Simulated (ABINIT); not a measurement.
# BAs (P6_3mc): a self-consistent loop beyond G0W0, cycle by cycle

How far does self-consistency move the gap of BAs (P6_3mc)?

Calculated with ABINIT 10.8.3; LDA and many-body steps on it, plane waves.

## Step 1: Starting point

The structure is hexagonal, space group P6_3mc (No. 186). The conventional cell has a = 3.391 Å, b = 3.391 Å, c = 5.610 Å, α = 90.00°, β = 90.00°, γ = 120.00°. Nearest to B lie 4 As at 2.08 to 2.10 Å. Nearest to As lie 4 B at 2.08 to 2.10 Å. Farther neighbours are not listed.

Coordinates:

```cif
data_structure
_symmetry_space_group_name_H-M 'P 1'
_symmetry_Int_Tables_number 1
_cell_length_a 3.3909
_cell_length_b 3.3909
_cell_length_c 5.6095
_cell_angle_alpha 90.000
_cell_angle_beta 90.000
_cell_angle_gamma 120.000
_cell_volume 55.86
loop_
_atom_site_label
_atom_site_type_symbol
_atom_site_fract_x
_atom_site_fract_y
_atom_site_fract_z
_atom_site_occupancy
B1 B 0.33333 0.66667 0.37468 1
B2 B 0.66667 0.33333 0.87468 1
As3 As 0.33333 0.66667 0.00032 1
As4 As 0.66667 0.33333 0.50032 1
```

The cell and positions are those that the Materials Project relaxed with its own functionals (PBE, PBE+U or r2SCAN), kept fixed. This is not the form that BAs usually takes at ambient conditions.

## Step 2: Empty states on the mesh, 3×3×2 mesh, 102 bands

This step: ABINIT 10.8.3; DFT, LDA, plane waves, norm-conserving pseudopotentials.

The sums over transitions need many empty states on a uniform mesh; this step solves for them.

File run.abi:

```
acell 3*1.0 Angstrom
rprim 
  3.390934005812 -0.000000000003 0.000000000000
  -1.695467002904 2.936634991591 0.000000000000
  0.000000000000 0.000000000000 5.609546000000
ntypat 2
znucl 5 33
natom 4
typat 1 1 2 2
xred 
  0.333333333333 0.666666666667 0.374676000000
  0.666666666667 0.333333333333 0.874676000000
  0.333333333333 0.666666666667 0.000323000000
  0.666666666667 0.333333333333 0.500323000000
pp_dirpath "pseudos"
pseudos "B.upf, As.upf"
ecut 44
ngkpt 3 3 2
nshiftk 1
shiftk 0 0 0
kptopt 1
chksymbreak 0
iscf -2
irdden 1
istwfk *1
nband 102
nbdbuf 8
tolwfr 1e-09
nstep 60
prtvol 0
indata_prefix "in"
outdata_prefix "out"
tmpdata_prefix "tmp"
```

Run with:

```bash
OMP_NUM_THREADS=1 mpirun -n 4 abinit run.abi > log
```

Numbers of over 12 decimals in the logs are rounded to 6 here.

Output:

```text
.Version 10.8.3 of ABINIT. v10.8.2 released Aug 2026.

 Symmetries : space group P6_3 m c (#186); Bravais hP (primitive hexag.)
[... echo of the input left out ...]
== DATASET  1 ==================================================================
-   mpi_nproc: 4, omp_nthreads: 1 (-1 if OMP is not activated)

--- !DatasetInfo
iteration_state: {dtset: 1, }
dimensions: {natom: 4, nkpt: 6, mband: 102, nsppol: 1, nspinor: 1, nspden: 1, mpw: 5275, }
cutoff_energies: {ecut:  44.0, pawecutdg:  -1.0, }
[...]
2.05596    2.05596    2.07405    2.07477    2.13964    2.13964    2.18820    2.21858
   2.21858    2.22665    2.27540    2.28037    2.30060    2.30060    2.33511    2.33511
   2.37994    2.38125    2.38126    2.39280    2.39306    2.39313
 prteigrs : prtvol=0 or 1, do not print more k-points.

== END DATASET(S) ==============================================================
================================================================================

 -outvars: echo values of variables after computation  --------
            nband         102
             nkpt           6
          spgroup         186
 [... the other variables as echoed above ...]

 Calculation completed.
```

Run time: 35 s. Hardware: 4 MPI ranks of Arm Neoverse V1, shared host; peak memory 0.33 GiB.

Numbers from this step:

| Property | Result |
| --- | --- |
| gap | 1.377 eV |
| k of the valence top | 0, 0, 0 |
| k of the conduction bottom | 0.3333, 0.3333, 0 |
| least direct gap | 2.029 eV |
| k points computed | 6 |
| lowest point of the top converged band, above the valence top | 54.8666 eV |

On this mesh the gap is 1.377 eV.

The density comes from a self-consistent run that is not shown.

## Step 3: Screening, 3×3×2 mesh, 94 bands, screening to 130.6 eV

The RPA dielectric matrix is built and inverted for each q.

This step: RPA screening on LDA, plane waves, norm-conserving pseudopotentials.

Edit run.abi of step 2 so:

```diff
@@ -22,10 +22,11 @@
 chksymbreak 0
-iscf -2
-irdden 1
 istwfk *1
-nband 102
-nbdbuf 8
-tolwfr 1e-09
-nstep 60
-prtvol 0
+occopt 1
+irdwfk 1
+optdriver 3
+nband 94
+ecuteps 4.8
+inclvkb 2
+awtr 1
+symchi 1
 indata_prefix "in"
```

Output:

```text
.Version 10.8.3 of ABINIT. v10.8.2 released Aug 2026.

 Symmetries : space group P6_3 m c (#186); Bravais hP (primitive hexag.)
[... echo of the input left out ...]
== DATASET  1 ==================================================================
-   mpi_nproc: 4, omp_nthreads: 1 (-1 if OMP is not activated)

--- !DatasetInfo
iteration_state: {dtset: 1, }
dimensions: {natom: 4, nkpt: 6, mband: 94, nsppol: 1, nspinor: 1, nspden: 1, mpw: 5275, }
cutoff_energies: {ecut:  44.0, pawecutdg:  -1.0, }
electrons: {nelect:   5.20000000E+01, charge:   0.00000000E+00, occopt:   1.00000000E+00, tsmear:   1.00000000E-02, }

 SCREENING: Calculation of the susceptibility and dielectric matrices

 Based on a program developped by R.W. Godby, V. Olevano, G. Onida, and L. Reining.
 Incorporated in ABINIT by V. Olevano, G.-M. Rignanese, and M. Torrent.
.Using double precision arithmetic ; gwpc =  8

[... cell and pseudopotentials left out ...]
--------------------------------------------------------------------------------

 ==== K-mesh for the wavefunctions ====
 Number of points in the irreducible wedge :     6
[... list of points left out ...]
 Together with 12 symmetry operations and time-reversal symmetry
 yields    18 points in the full Brillouin Zone.

 ==== Q-mesh for the screening function ====
 Number of points in the irreducible wedge :     6
[... list of points left out ...]
 Together with 12 symmetry operations and time-reversal symmetry
 yields    18 points in the full Brillouin Zone.

 setmesh: FFT mesh size selected  =    27x   27x   48
          total number of points  =        34992

 vcoul_init : cutoff-mode = AUXILIARY_FUNCTION
 q-points for optical limit:   1
     1)      0.000010    0.000020    0.000030

- screening: taking advantage of time-reversal symmetry
- Maximum band index for partially occupied states nbvw = 26
- Remaining bands to be divided among processors   nbcw = 68
- Number of bands treated by each node ~17

 Number of electrons calculated from density =   52.0000; Expected =   52.0000
 average of density, n =  0.137946
 r_s =    1.2006
 omega_plasma =   35.8270 [eV]

 calculating chi0 at frequencies [eV] :
  1    0.000000E+00    0.000000E+00
  2    0.000000E+00    3.582700E+01

--------------------------------------------------------------------------------
  q-point number  1        q = ( 0.000000, 0.000000, 0.000000) [r.l.u.]
--------------------------------------------------------------------------------
[... chi0 elements left out ...]
 For q-point:  0.000010 0.000020 0.000030
  dielectric constant =  14.0787
  dielectric constant without local fields =  15.6358

  Average fulfillment of the sum rule on Im[epsilon] for q-point    1 :     33.16  [%]
[... wings left out ...]
  q-point number  2        q = ( 0.333333, 0.000000, 0.000000) [r.l.u.]
--------------------------------------------------------------------------------
[... chi0 elements left out ...]
  Average fulfillment of the sum rule on Im[epsilon] for q-point    2 :     35.50  [%]

 [... 4 further q-points ...]
```

The job ended after 23 s (4 MPI ranks; peak memory 1 GiB).

This step gave:

```yaml
eps_infinity_with_local_fields_on_this_mesh_along_the_program_s_q_direction: 14.08
the_same_without_local_fields: 15.64
plasma_frequency: 35.83 eV
plane_waves_in_the_screening_matrix: 197
```

Local fields lower ε∞ by 10 %. On a Γ-centred mesh this coarse the value itself is usually too large, while a short band sum pulls it down.

## Step 4: G0W0

The self-energy is evaluated for the states that the input lists, and the levels follow from it, in one-shot runs by the linearised quasiparticle equation.

This step: G0W0 on LDA, plane waves, norm-conserving pseudopotentials.

Edit run.abi of step 3 so:

```diff
@@ -25,8 +25,17 @@
 irdwfk 1
-optdriver 3
+optdriver 4
 nband 94
+gwcalctyp 0
+ecutsigx 44
+symsigma 1
+nkptgw 2
+kptgw 
+  0.0000000000 0.0000000000 0.0000000000
+  0.3333333333 0.3333333333 0.0000000000
+bdgw 
+  25 29
+  24 29
 ecuteps 4.8
-inclvkb 2
-awtr 1
-symchi 1
+irdscr 1
+ppmodel 1
 indata_prefix "in"
```

Output:

```text
.Version 10.8.3 of ABINIT. v10.8.2 released Aug 2026.

 Symmetries : space group P6_3 m c (#186); Bravais hP (primitive hexag.)
[... echo of the input left out ...]
== DATASET  1 ==================================================================
-   mpi_nproc: 4, omp_nthreads: 1 (-1 if OMP is not activated)

--- !DatasetInfo
iteration_state: {dtset: 1, }
dimensions: {natom: 4, nkpt: 6, mband: 94, nsppol: 1, nspinor: 1, nspden: 1, mpw: 5275, }
cutoff_energies: {ecut:  44.0, pawecutdg:  -1.0, }
electrons: {nelect:   5.20000000E+01, charge:   0.00000000E+00, occopt:   1.00000000E+00, tsmear:   1.00000000E-02, }

 SIGMA: Calculation of the GW corrections

 Based on a program developped by R.W. Godby, V. Olevano, G. Onida, and L. Reining.
 Incorporated in ABINIT by V. Olevano, G.-M. Rignanese, and M. Torrent.
.Using double precision arithmetic ; gwpc =  8

[... cell and pseudopotentials left out ...]
--------------------------------------------------------------------------------

 ==== K-mesh for the wavefunctions ====
 Number of points in the irreducible wedge :     6
[... list of points left out ...]
 Together with 12 symmetry operations and time-reversal symmetry
 yields    18 points in the full Brillouin Zone.

 ==== Q-mesh for screening function ====
 Number of points in the irreducible wedge :     6
[... list of points left out ...]
 Together with 12 symmetry operations and time-reversal symmetry
 yields    18 points in the full Brillouin Zone.

 vcoul_init : cutoff-mode = AUXILIARY_FUNCTION
 q-points for optical limit:   1
     1)      0.000010    0.000020    0.000030
 setmesh: FFT mesh size selected  =    36x   36x   64
          total number of points  =        82944

 Number of electrons calculated from density =   52.0000; Expected =   52.0000
 average of density, n =  0.137946
 r_s =    1.2006
 omega_plasma =   35.8270 [eV]

 === KS Band Gaps ===
  >>>> For spin  1
   Minimum direct gap =   2.0288 [eV], located at k-point      :   0.0000  0.0000  0.0000
   Fundamental gap    =   1.3774 [eV], Top of valence bands at :   0.0000  0.0000  0.0000
                                       Bottom of conduction at :   0.3333  0.3333  0.0000
 SIGMA fundamental parameters:
 PLASMON POLE MODEL  1
 number of plane-waves for SigmaX                 5275
 number of plane-waves for SigmaC and W            197
 number of plane-waves for wavefunctions          5275
 number of bands                                    94
 number of independent spin polarizations            1
 number of spinorial components                      1
 number of k-points in IBZ                           6
 number of q-points in IBZ                           6
 number of symmetry operations                      12
 number of k-points in BZ                           18
 number of q-points in BZ                           18
 number of frequencies for dSigma/dE                 9
 frequency step for dSigma/dE [eV]                0.25
 number of omega for Sigma on real axis              0
 max omega for Sigma on real axis  [eV]           0.00
 zcut for avoiding poles [eV]                     0.10

 EPSILON^-1 parameters (SCR file):
 dimension of the eps^-1 matrix on file            197
 dimension of the eps^-1 matrix used               197
 number of plane-waves for wavefunctions          5275
 number of bands                                    94
 number of q-points in IBZ                           6
 number of frequencies                               2
 number of real frequencies                          1
 number of imag frequencies                          1

 matrix elements of self-energy operator (all in [eV])

 Perturbative Calculation

--- !SelfEnergy_ee
iteration_state: {dtset: 1, }
kpoint     : [   0.000,    0.000,    0.000, ]
spin       : 1
KS_gap     :    2.029
QP_gap     :    2.707
Delta_QP_KS:    0.678
data: !SigmaeeData |
     Band     E0 <VxcDFT>   SigX SigC(E0)      Z dSigC/dE  Sig(E)    E-E0       E
       25   7.671 -14.446 -15.805   1.515   0.806  -0.240 -14.320   0.126   7.797
       26   7.671 -14.446 -15.805   1.515   0.806  -0.240 -14.320   0.126   7.797
       27   9.700 -13.516  -8.127  -4.391   0.806  -0.241 -12.712   0.804  10.504
       28  10.385 -12.997  -7.858  -3.986   0.811  -0.232 -12.061   0.936  11.321
       29  10.385 -12.997  -7.858  -3.986   0.811  -0.232 -12.061   0.936  11.321

--- !SelfEnergy_ee
iteration_state: {dtset: 1, }
kpoint     : [   0.333,    0.333,    0.000, ]
spin       : 1
KS_gap     :    5.814
QP_gap     :    6.510
Delta_QP_KS:    0.696
data: !SigmaeeData |
     Band     E0 <VxcDFT>   SigX SigC(E0)      Z dSigC/dE  Sig(E)    E-E0       E
       24   3.000 -12.834 -15.443   2.461   0.795  -0.259 -12.952  -0.118   2.882
       25   3.000 -12.834 -15.443   2.461   0.795  -0.259 -12.952  -0.118   2.882
       26   3.235 -12.875 -15.439   2.398   0.796  -0.256 -13.007  -0.132   3.103
       27   9.049 -10.480  -5.915  -3.881   0.824  -0.213  -9.916   0.564   9.613
       28  13.592 -13.579  -6.965  -5.310   0.785  -0.273 -12.555   1.024  14.616
       29  13.592 -13.579  -6.965  -5.310   0.785  -0.273 -12.555   1.024  14.616

== END DATASET(S) ==============================================================
================================================================================

 -outvars: echo values of variables after computation  --------
           etotal      0.0000000000E+00
            nband          94
             nkpt           6
          spgroup         186
 [... the other variables as echoed above ...]

 Calculation completed.
```

Run time: 7.5 s. Hardware: 4 MPI ranks; peak memory 0.73 GiB.

This step gave:

```yaml
g0w0_gap_on_the_points_computed: 1.816 eV
starting_gap_on_the_mesh: 1.377 eV
k_of_the_valence_top: 0, 0, 0
k_of_the_conduction_bottom: 0.3333, 0.3333, 0
z_at_the_valence_top: 0.806
z_at_the_conduction_bottom: 0.824
least_direct_g0w0_gap_on_the_computed_points: 2.707 eV
```

The gap on the mesh goes from 1.38 eV to 1.82 eV, a correction of +0.44 eV.

## Step 5: evGW0, cycle 1

This step: evGW0 on LDA, plane waves, norm-conserving pseudopotentials.

Edit run.abi of step 4 so:

```diff
@@ -27,12 +27,20 @@
 nband 94
-gwcalctyp 0
+gwcalctyp 10
 ecutsigx 44
 symsigma 1
-nkptgw 2
+nkptgw 6
 kptgw 
   0.0000000000 0.0000000000 0.0000000000
+  0.3333333333 0.0000000000 0.0000000000
   0.3333333333 0.3333333333 0.0000000000
+  0.0000000000 0.0000000000 0.5000000000
+  0.3333333333 0.0000000000 0.5000000000
+  0.3333333333 0.3333333333 0.5000000000
 bdgw 
-  25 29
-  24 29
+  21 34
+  21 34
+  21 34
+  21 34
+  21 34
+  21 34
 ecuteps 4.8
```

Output:

```text
.Version 10.8.3 of ABINIT. v10.8.2 released Aug 2026.

 Symmetries : space group P6_3 m c (#186); Bravais hP (primitive hexag.)
[... echo of the input left out ...]
== DATASET  1 ==================================================================
-   mpi_nproc: 4, omp_nthreads: 1 (-1 if OMP is not activated)

--- !DatasetInfo
iteration_state: {dtset: 1, }
dimensions: {natom: 4, nkpt: 6, mband: 94, nsppol: 1, nspinor: 1, nspden: 1, mpw: 5275, }
cutoff_energies: {ecut:  44.0, pawecutdg:  -1.0, }
electrons: {nelect:   5.20000000E+01, charge:   0.00000000E+00, occopt:   1.00000000E+00, tsmear:   1.00000000E-02, }

 SIGMA: Calculation of the GW corrections

 Based on a program developped by R.W. Godby, V. Olevano, G. Onida, and L. Reining.
 Incorporated in ABINIT by V. Olevano, G.-M. Rignanese, and M. Torrent.
.Using double precision arithmetic ; gwpc =  8

[... cell and pseudopotentials left out ...]
--------------------------------------------------------------------------------

 ==== K-mesh for the wavefunctions ====
 Number of points in the irreducible wedge :     6
[... list of points left out ...]
 Together with 12 symmetry operations and time-reversal symmetry
 yields    18 points in the full Brillouin Zone.

 ==== Q-mesh for screening function ====
 Number of points in the irreducible wedge :     6
[... list of points left out ...]
 Together with 12 symmetry operations and time-reversal symmetry
 yields    18 points in the full Brillouin Zone.

 vcoul_init : cutoff-mode = AUXILIARY_FUNCTION
 q-points for optical limit:   1
     1)      0.000010    0.000020    0.000030
 setmesh: FFT mesh size selected  =    36x   36x   64
          total number of points  =        82944

 Number of electrons calculated from density =   52.0000; Expected =   52.0000
[...]
KS_gap     :    4.816
QP_gap     :    5.594
Delta_QP_KS:    0.778
data: !SigmaeeData |
     Band     E_DFT   <VxcDFT>   E(N-1)  <Hhartree>   SigX  SigC[E(N-1)]    Z     dSigC/dE  Sig[E(N)]  DeltaE  E(N)_pert E(N)_diago
[...]
--- !SelfEnergy_ee
iteration_state: {dtset: 1, }
kpoint     : [   0.333,    0.333,    0.500, ]
spin       : 1
KS_gap     :    5.409
QP_gap     :    6.146
Delta_QP_KS:    0.737
data: !SigmaeeData |
     Band     E_DFT   <VxcDFT>   E(N-1)  <Hhartree>   SigX  SigC[E(N-1)]    Z     dSigC/dE  Sig[E(N)]  DeltaE  E(N)_pert E(N)_diago
[...]
33    16.618   -14.077    16.618    30.695    -6.811    -5.810     0.776    -0.289   -12.947     1.129    17.747    18.073
       34    16.618   -14.077    16.618    30.695    -6.811    -5.810     0.776    -0.289   -12.947     1.129    17.747    18.073

 New Fermi energy :        3.226787E-01 Ha ,    8.780534E+00 eV

 === QP Band Gaps ===
  >>>> For spin  1
   Minimum direct gap =   2.8701 [eV], located at k-point      :   0.0000  0.0000  0.0000
   Fundamental gap    =   1.9057 [eV], Top of valence bands at :   0.0000  0.0000  0.0000
                                       Bottom of conduction at :   0.3333  0.3333  0.0000

 writing QP data on file : out_QPS

 Convergence of QP corrections
 >>>>> For spin  1 <<<<<
.  kptgw no:  1; Maximum DeltaE = (   0.000   0.000) for band index: 12
.  kptgw no:  2; Maximum DeltaE = (   0.126  -0.000) for band index: 12
.  kptgw no:  3; Maximum DeltaE = (  -0.116  -0.001) for band index: 10
.  kptgw no:  4; Maximum DeltaE = (  -0.132   0.001) for band index: 12
.  kptgw no:  5; Maximum DeltaE = (   0.050  -0.000) for band index: 11
.  kptgw no:  6; Maximum DeltaE = (   0.725   0.000) for band index: 13

== END DATASET(S) ==============================================================
================================================================================

 -outvars: echo values of variables after computation  --------
           etotal      0.0000000000E+00
            nband          94
             nkpt           6
          spgroup         186
 [... the other variables as echoed above ...]

 Calculation completed.
```

Wall time 45 s (4 MPI ranks); peak memory 1.1 GiB; 3 min of CPU time.

Numbers from this step:

```
quasiparticle gap on the mesh                         : 1.905 eV
gap of the density functional on the mesh             : 1.377 eV
k of the valence top                                  : 0, 0, 0
k of the conduction bottom                            : 0.3333, 0.3333, 0
Z at the valence top                                  : 0.806
Z at the conduction bottom                            : 0.824
least direct quasiparticle gap on the computed points : 2.87 eV
```

Against G0W0 in ABINIT (3×3×2 mesh, 94 bands, screening to 130.6 eV, Godby-Needs plasmon pole), the gap moves by +0.089 eV. This first cycle still uses the starting levels; it takes the full correction, at all points of the mesh, and its linearised value is 1.816 eV.

## Step 6: evGW0, cycle 2

The corrected levels of the last cycle go back in.

Edit run.abi of step 5 so:

```diff
@@ -48,2 +48,3 @@
 ppmodel 1
+irdqps 1
 indata_prefix "in"
```

Output:

```text
.Version 10.8.3 of ABINIT. v10.8.2 released Aug 2026.

 Symmetries : space group P6_3 m c (#186); Bravais hP (primitive hexag.)
[... echo of the input left out ...]
== DATASET  1 ==================================================================
-   mpi_nproc: 4, omp_nthreads: 1 (-1 if OMP is not activated)

--- !DatasetInfo
iteration_state: {dtset: 1, }
dimensions: {natom: 4, nkpt: 6, mband: 94, nsppol: 1, nspinor: 1, nspden: 1, mpw: 5275, }
cutoff_energies: {ecut:  44.0, pawecutdg:  -1.0, }
[...]
.  kptgw no:  4; Maximum DeltaE = (  -0.104  -0.000) for band index: 14
.  kptgw no:  5; Maximum DeltaE = (   0.014  -0.000) for band index: 12
.  kptgw no:  6; Maximum DeltaE = (  -0.048  -0.000) for band index: 13

== END DATASET(S) ==============================================================
================================================================================

 -outvars: echo values of variables after computation  --------
           etotal      0.0000000000E+00
            nband          94
             nkpt           6
          spgroup         186
 [... the other variables as echoed above ...]

 Calculation completed.
```

Elapsed: 46 s, on 4 MPI ranks; peak memory 1.1 GiB; 3 min of CPU time.

This step gave:

```
quasiparticle gap on the mesh                         : 1.874 eV
gap of the density functional on the mesh             : 1.377 eV
k of the valence top                                  : 0, 0, 0
k of the conduction bottom                            : 0.3333, 0.3333, 0
least direct quasiparticle gap on the computed points : 2.793 eV
```

Against the cycle before, the gap moves by −0.031 eV.

(Part 1 of 2 ends here.)

[Paths, hosts, dates, memory and timing lines, banners, echoed tables and standing remarks are left out of the program output.]

[Logs are printed without paths, hosts, clocks, repeated set-up lines and the standing remarks that a program may print on its own settings, such as how far it seeks lower states.]

[Runs of the session that timed out or met a known fault of the program may be left out.]

[Hosts, paths, dates, database ids (printed as entryN), source tags and the programs' standing remarks are cut or masked in the printed files.]

[G0W0 gaps are taken among the corrected bands and points alone; a level outside them can change the order at an edge.]

[Where the unnamed code stands beside ABINIT at settings called matched, ABINIT's density can come from a denser mesh and the files from another edition; pairs whose starting gaps differed by over 0.03 eV were left out, so agreement reads better than it is.]
